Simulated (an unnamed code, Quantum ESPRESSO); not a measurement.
**ZrO2 (tetragonal): bulk modulus from a few volumes**

How stiff is tetragonal ZrO2 under hydrostatic load? Each row relaxes cell and atoms at a set pressure. The symmetry of the cell is held, so distortions that would lower it, which this phase may prefer, aren't tested. The phase is followed to these pressures whether or not it stays the stable one.

Calculated with Quantum ESPRESSO 7.5, PBEsol, PseudoDojo 0.4.1 norm-conserving potentials, cutoff 1170 eV, Fermi–Dirac smearing 0.02 eV, k-mesh 8×8×6, no spin polarisation, no spin-orbit coupling.

Reference cell, relaxed at zero pressure with PBEsol (P4_2/nmc): a = 3.5827 Å, b = 3.5827 Å, c = 5.1741 Å, α = 90.00°, β = 90.00°, γ = 90.00°.

```
atom       x       y       z
  Zr  0.0000  0.0000  0.0000
  Zr  0.5000  0.5000  0.5000
   O  0.0000  0.5000  0.2016
   O  0.0000  0.5000  0.7016
   O  0.5000  0.0000  0.2984
   O  0.5000  0.0000  0.7984
```

| V (Å³/atom) | V/V0 | P (GPa) | E − E0 (meV/atom) |
| --- | --- | --- | --- |
| 11.3270 | 1.0233 | −3.988 | 3.3 |
| 10.7944 | 0.9752 | 4.988 | 4.2 |
| 10.5578 | 0.9538 | 9.985 | 15.2 |
| 10.1641 | 0.9182 | 19.989 | 51.6 |
| 9.8417 | 0.8891 | 29.963 | 101.6 |

V0 = 11.0692 Å³ an atom, where the residual pressure P0 is +0.002 GPa. **Question.** Fit the Birch–Murnaghan law and give the pressure and the energy at V = 10.3503 Å³ an atom, a row left out above.

With the Eulerian strain f = ½[(V0/V)^(2/3) − 1] and F = (P − P0)/[3f(1 + 2f)^(5/2)], the third-order law is the line F = B0 + (3/2) B0 (B′ − 4) f.

```
       f  F (GPa)
 0.04076   201.45
 0.02926   197.53
 0.01602   191.99
 0.00845   188.61
−0.00762   181.47
```

A straight line through the 5 rows: the means are 0.01737 for f and 192.21 for F, Σ(Δx)² = 0.001394 and ΣΔxΔy = 0.5802, so the slope is 0.5802/0.001394 = 416.09 and the intercept 192.21 − (416.09)(0.01737) = 184.98.

Hence B0 = 185.0 GPa and B′ = 4 + (416.1)/(1.5 × 185.0) = 5.50. For the withheld volume f = 0.02289, F = 194.51 GPa and P = 14.94 GPa. The run itself gives 14.98 GPa, so the estimate misses by 0.04 GPa; the fitted rows themselves lie up to 0.07 GPa off the law.

Integrating the same law gives E − E0 = (9/2) B0 V0 f²[1 + (B′ − 4) f] + P0(V0 − V), with 1 GPa Å³ = 6.2415 meV: 31.2 meV an atom. The run itself gives 31.3 meV, so the estimate misses by 0.1 meV, a rounding's worth.

The same fit over all rows at other levels or in other programs gives B0 = 184 GPa with PBEsol (unnamed code) and 185 GPa with PBEsol (Quantum ESPRESSO, GBRV).

Measured cost of this study's runs, whether or not they are used above (PBEsol, ZrO2, 6 atoms, k-mesh 8×8×6), on shared hosts:

| program | run | cutoff | hardware | runs | wall time |
| --- | --- | --- | --- | --- | --- |
| unnamed code | cell relaxation | 600 eV | 4 threads of Arm Neoverse V1 | 1 | 20 s |
| unnamed code | cell relaxation and bands | 600 eV | 4 threads of Arm Neoverse V1 | 7 | 12 to 29 s each |

[Logs are printed without paths, hosts, clocks, repeated set-up lines and the standing remarks that a program may print on its own settings, such as how far it seeks lower states.]
